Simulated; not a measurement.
# Charge state 0 of V_Na in Na2WO4 (Fd-3m)

One charge state (0) of a vacancy in Na2WO4 (Fd-3m), run in a cell of 56 host atoms with 1 Na taken out.

Main program and level: unnamed code; plane-wave PAW DFT, PBEsol and r2SCAN; relaxation and single points of a defect supercell.

Most raw output is cut from this account.

## (1) The structure

The cell holds 55 atoms: 15 Na, 8 W and 32 O. Cell: a = 9.109 Å, b = 9.109 Å, c = 9.109 Å, α = 90.0°, β = 90.0°, γ = 90.0°. It derives from Na2WO4 (space group Fd-3m). Nearest the centre at fractional (0.875, 0.375, 0.625): O46 at 2.39 Å, O38 at 2.39 Å, O27 at 2.39 Å, O42 at 2.39 Å, O54 at 2.39 Å, O28 at 2.39 Å, Na3 at 3.22 Å, Na14 at 3.22 Å.

Known beforehand: the electronic dielectric constant, 2.87, and the static one, 6.09, from a response run on this crystal (DFPT, PBEsol) at that run's own cell.

The cell's shortest repeat is 9.1 Å.

The run is spin-polarised, with the moment locked to 1 μB.

## (2) Relaxation, PBEsol

Random displacements of about 0.05 Å break the site symmetry at the start, so that the relaxation can reach a distorted minimum if there is one. Forces are taken at one point at (¼, ¼, ¼). The electron count is odd, so at least one spin is unpaired; this run locks the moment at 1 μB.

Contents of q0_M1.relax/input.yaml:

```yaml
crystal:
  lattice:
    - [9.1091061, 0.0, 0.0]
    - [0.0, 9.1091061, 0.0]
    - [0.0, 0.0, 9.1091061]
  atoms:
    - { symbol: Na, position: [0.125, 0.375, 0.375] }
    - { symbol: Na, position: [0.125, 0.875, 0.875] }
    - { symbol: Na, position: [0.625, 0.375, 0.875] }
    - { symbol: Na, position: [0.625, 0.875, 0.375] }
    - { symbol: Na, position: [0.375, 0.125, 0.375] }
    - { symbol: Na, position: [0.375, 0.625, 0.875] }
    - { symbol: Na, position: [0.875, 0.125, 0.875] }
    - { symbol: Na, position: [0.875, 0.625, 0.375] }
[... 44 atom lines left out ...]
    - { symbol: O, position: [0.38671203, 0.38671203, 0.38671203] }
    - { symbol: O, position: [0.38671203, 0.88671203, 0.88671203] }
    - { symbol: O, position: [0.88671203, 0.38671203, 0.88671203] }
    - { symbol: O, position: [0.88671203, 0.88671203, 0.38671203] }
  supercell: [1, 1, 1]
  defects: [{ vacancy: 10 }]
basis:
  ecutwfc: 420
  xc_grid: 2
hamiltonian:
  xc: pbesol
kpoints:
  mp_grid: { grid: [1, 1, 1], shift: [0.25, 0.25, 0.25] }
magnetization:
  spin_polarized: true
  initial_magnetization: 1
  spin_locking: { lock_magnetization: hard }
scf:
  occupations: { method: fixed }
  max_iter: 80
output:
  forces: true
  charged_corrections: { epsilon: 2.87, static_epsilon: 6.09 }
relax:
  f_tol: 0.02
  max_steps: 80
  random_displacement: { amplitude: 0.05, seed: 203 }
checkpoint:
  write: "../q0_M1.relax.run"
  compress: false
  write_wavefunctions: true
  write_every: 100000
```

Launch:

```
> dft run input.yaml --threads 4 --pin off --max-ram 7536MiB --backend cpu --events-out ev --progress --plain --runs-dir out
```

Wall time 6.2 min (4 threads of Arm Neoverse V1, shared host); peak memory 2.4 GiB.

Relaxation path:

```
step  energy less that of the first step (eV)  largest force component (eV/Å)
   1                                   0.0000                          5.1330
   2                                  -1.5284                          1.0255
   3                                  -1.6678                          0.2605
   4                                  -1.7040                          0.1263
   5                                  -1.7064                          0.0337
   6                                  -1.7068                          0.0233
   7                                  -1.7069                          0.0096
```

The atoms that moved most (Å, from the sites as typed, ahead of the random displacement, the mean shift of all atoms taken out):

```
atom      dx      dy      dz  length
Na14   0.095   0.095  -0.045   0.141
Na13  -0.094  -0.095   0.045   0.141
 O27  -0.013   0.138   0.008   0.139
 O42   0.014  -0.137  -0.008   0.138
 O46  -0.135   0.015  -0.010   0.136
 O28   0.134  -0.017   0.010   0.135
 Na3   0.094   0.040  -0.083   0.132
 Na8  -0.040  -0.094   0.083   0.132
```

The largest force component ends at 0.0096 eV/Å, within the tolerance of 0.02 eV/Å. The energy fell by 1.71 eV, counted from the randomly displaced start.

The atoms nearest to the centre after the run:

```
atom  distance (Å)
 O54         2.509
 O38         2.514
 O46         2.522
 O42         2.524
 O28         2.526
 O27         2.529
Na14         3.084
Na13         3.090
 Na3         3.092
 Na7         3.093
 Na8         3.099
 Na1         3.100
```

## (3) Single point

Defect states can disperse in a cell of this size, so the energy is taken again at a 2×2×2 shifted mesh, on the relaxed structure. This run also reports how far each state near the gap is spread, and the spin density at the nuclei.

The sampling is now a 2×2×2 shifted mesh.

Contents of q0_M1.point/input.yaml:

```yaml
crystal:
  checkpoint: "../q0_M1.relax.run"
  host: checkpoint
basis:
  ecutwfc: 420
  xc_grid: 2
hamiltonian:
  xc: pbesol
kpoints:
  mp_grid: { grid: [2, 2, 2], shift: [0.5, 0.5, 0.5] }
magnetization:
  spin_polarized: true
  initial_magnetization: 1
  spin_locking: { lock_magnetization: hard }
scf:
  occupations: { method: fermi_dirac, width: 0.01 }
  max_iter: 80
output:
  forces: true
  eigenvalues: true
  charged_corrections:
    epsilon: 2.87
    static_epsilon: 6.09
    defect_position: [0.875, 0.375, 0.625]
  eigenstates: { localisation: true }
  populations: true
  efg: {}
checkpoint:
  read: "../q0_M1.relax.run"
  write: "../q0_M1.point.run"
  compress: false
  write_wavefunctions: false
  write_every: 100000
```

The job ended after 3.9 min (4 threads; peak memory 4.2 GiB; 15 min of CPU time).

Under PBEsol at a 2×2×2 shifted mesh the largest force component on this structure is 0.17 eV/Å, so it isn't at rest in these settings.

States next to the filling edge at the first k-point, on the run's own zero (eigenstates.tsv). The participation number counts the atoms that a state is spread over, of 55; bands count from 0.

```
spin  band  energy (eV)  occupation  participation  largest share on  share
down   213        4.008        1.00           23.6               O31   0.06
down   214        4.017        1.00           20.4               O50   0.12
down   215        4.044        1.00           24.1               O27   0.08
down   216        4.053        0.99           16.4               O54   0.13
down   217        4.069        0.98           28.6               O38   0.06
down   218        4.087        0.87           22.3               O38   0.10
down   219        4.122        0.16           21.5               O32   0.07
down   220        9.392        0.00           17.8               W17   0.14
down   221        9.393        0.00           16.4               W22   0.14
down   222        9.418        0.00           22.1               W17   0.09
down   223        9.427        0.00           21.6               W18   0.09
  up   214        3.957        1.00           26.3               O50   0.08
  up   215        3.968        1.00           21.7               O38   0.10
  up   216        3.969        1.00           27.7               O46   0.06
  up   217        4.010        1.00           25.6               O38   0.08
  up   218        4.027        1.00           28.7               O33   0.06
  up   219        4.030        1.00           28.3               O30   0.05
  up   220        9.380        0.00           21.1               W17   0.11
  up   221        9.383        0.00           14.7               W17   0.16
  up   222        9.404        0.00           22.6               W17   0.08
  up   223        9.416        0.00           21.5               W18   0.09
  up   224        9.418        0.00           22.0               W22   0.08
```

Valence electrons by atom (Löwdin), nearest atoms first, with the excess over far atoms of the same element, which can also hold differences between inequivalent host sites (the log counts sites from 0):

```
atom  distance from the centre (Å)  electrons  excess
 O54                          2.51      6.662  -0.067
 O38                          2.51      6.662  -0.067
 O46                          2.52      6.658  -0.071
 O42                          2.52      6.658  -0.070
 O28                          2.53      6.658  -0.071
 O27                          2.53      6.658  -0.070
Na14                          3.08      8.260  -0.004
Na13                          3.09      8.260  -0.004
```

The largest moments in the atoms' spheres: O28 0.05, O46 0.05, O42 0.05, O27 0.05, O51 0.05, O32 0.05 μB.

Isotropic hyperfine couplings from the contact spin densities (Fermi contact term with core polarisation, no dipolar part), the largest:

```
atom  isotope  distance from the centre (Å)  contact spin density (e/Å³)  A (MHz)
 W16     183W                          3.87                       -0.276     -7.7
 W23     183W                          3.87                       -0.275     -7.7
 W20     183W                          3.87                       -0.272     -7.6
 W19     183W                          3.87                       -0.271     -7.6
 W18     183W                          3.85                       -0.227     -6.3
 W21     183W                          3.85                       -0.226     -6.3
 W22     183W                          5.92                       -0.150     -4.2
 W17     183W                          5.93                       -0.150     -4.2
Na13     23Na                          3.09                     -0.00776     -1.4
Na14     23Na                          3.08                     -0.00776     -1.4
```

## (4) Single point, r2SCAN

r2SCAN on the same structure is run to see how far the result rests on the functional, though not on the errors that semilocal functionals share; the sampling changes too, to one point at (¼, ¼, ¼), so differences hold both changes.

The sampling is now one point at (¼, ¼, ¼).

Contents of q0_M1.r2scan/input.yaml:

```yaml
crystal:
  checkpoint: "../q0_M1.relax.run"
  host: checkpoint
basis:
  ecutwfc: 500
  xc_grid: 2
hamiltonian:
  xc: r2scan
kpoints:
  mp_grid: { grid: [1, 1, 1], shift: [0.25, 0.25, 0.25] }
magnetization:
  spin_polarized: true
  initial_magnetization: 1
  spin_locking: { lock_magnetization: hard }
scf:
  occupations: { method: fermi_dirac, width: 0.01 }
  max_iter: 80
output:
  forces: true
  eigenvalues: true
  charged_corrections:
    epsilon: 2.87
    static_epsilon: 6.09
    defect_position: [0.875, 0.375, 0.625]
checkpoint:
  write: "../q0_M1.r2scan.run"
  compress: false
  write_wavefunctions: false
  write_every: 100000
```

It took 2.3 min on 4 threads; peak memory 3.1 GiB; 8.9 min of CPU time.

Under r2SCAN at one point at (¼, ¼, ¼) the largest force component on this structure is 0.11 eV/Å, so it isn't at rest in these settings. Filled and empty levels lie 0.03 eV apart, against 0.00 eV under PBEsol at the same k-points.

The largest moments in the atoms' spheres: O28 0.07, O46 0.06, O42 0.06, O27 0.06, O51 0.06, O32 0.06 μB.

## (5) Summary of results

```
charge                                                                 : 0
total moment                                                           : 1.00 μB, locked in the input
energy gained in the first finished relaxation of this state as set up : 1.71 eV, from the randomly displaced start
largest displacement from the ideal sites (PBEsol)                     : 0.14 Å
atoms nearest to the centre (PBEsol)                                   : O 2.51, O 2.51, O 2.52, O 2.52, O 2.53, O 2.53 Å
states at the filling edge                                             : filled in part
largest moment in an atom's sphere                                     : 0.05 μB on O28; 5 others come within a tenth of that
largest moment in an atom's sphere                                     : 0.07 μB on O28; 3 others come within a tenth of that
```

What this shows: At charge 0 the cell relaxes by 1.71 eV from its start (a figure that depends in part on that start) in its first finished relaxation; after the last one (PBEsol) atoms stand up to 0.14 Å from the ideal sites. place-levels (PBEsol) holds charge 0 at 1 μB, and puts (+1/0) at 0.00 eV (with band filling) and (0/−1) at 0.26 eV above the valence top, with a gap of 4.98 eV. The energy fell by 1.707 eV from the randomly displaced start; against the sites as typed, Na14 ends farthest off, by 0.14 Å, once the mean shift is taken out. Under PBEsol at a 2×2×2 shifted mesh the largest force component on this structure is 0.17 eV/Å, so it isn't at rest in these settings. Under PBEsol at a 2×2×2 shifted mesh, some levels at the filling edge are filled in part, under a smearing of 0.01 eV. Under PBEsol the spin or a carrier reads as spread out; as far as it is, those hyperfine couplings shrink as the cell grows and aren't those of a centre alone. What this leaves open: PBEsol makes the gap too small and tends to spread out bound carriers; spin–orbit coupling, which can matter with heavy atoms, is left out; force components of up to 0.17 eV/Å remain in a run at the final settings.

[Logs are printed without paths, hosts, clocks, repeated set-up lines and the standing remarks that a program may print on its own settings, such as how far it seeks lower states.]

[Hosts, paths, dates, database ids (printed as entryN), source tags and the programs' standing remarks are cut or masked in the printed files.]

[A defect's name tells the site on which it was built; relaxed atoms can leave that site.]

[For some hosts the program warned that the k-mesh of the response run may be too coarse for force constants and the static dielectric constant; such warnings are not shown here.]
